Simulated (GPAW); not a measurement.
BAs (F-43m), treated twice.

```
B As
1.0
     0.00000    2.38850    2.38850
     2.38850    0.00000    2.38850
     2.38850    2.38850    0.00000
B As
1 1
Direct
  0.00000 0.00000 0.00000
  0.25000 0.25000 0.25000
```

The cell and positions come from the Crystallography Open Database and are kept as given unless a step says otherwise.

The first (GPAW, G0W0 on PBE, PAW, 6×6×6 mesh, 143 bands, screening to 175 eV, Godby-Needs plasmon pole) moved the gap on the mesh from 1.28 eV to 1.91 eV.

What gap does the second give (GPAW, G0W0 with rALDA vertex on PBE, PAW, 6×6×6 mesh, 66 bands, screening to 105 eV, Godby-Needs plasmon pole)?

1.90 eV, that is −0.01 eV from the first. 

These stock PAW sets were not made for GW; the filled d or f shell of As lies in the frozen core, which bears on start and correction.

In the G0W0 with rALDA vertex run levels were corrected at 2 k points alone, so a gap called «on the mesh» is the least over those, and an edge elsewhere would be missed.

Wall times in the study that this comes from, which may hold more runs than are used here (GPAW, PBE, BAs, 2 atoms, k-mesh 6×6×6, cutoff 600 eV), all on 8 MPI ranks of Intel Xeon Platinum 8259CL at 2.50GHz (Skylake/Cascade Lake), shared host:

| run | bands | screening cutoff | frequencies | wall time |
| --- | --- | --- | --- | --- |
| states at fixed density | 153 | – | – | 8.8 s |
| GW | 143 | 175 eV | plasmon pole | 5.4 min |
| GW | 66 | 105 eV | plasmon pole | 46 s |

Each time is that of one step. Some steps read the files of earlier runs, which need not all be listed here.

[Paths, hosts, dates, memory and timing lines, banners, echoed tables and standing remarks are left out of the program output.]

[Logs are printed without paths, hosts, clocks, repeated set-up lines and the standing remarks that a program may print on its own settings, such as how far it seeks lower states.]

[Runs of the session that timed out or met a known fault of the program may be left out.]

[Hosts, paths, dates, database ids (printed as entryN), source tags and the programs' standing remarks are cut or masked in the printed files.]
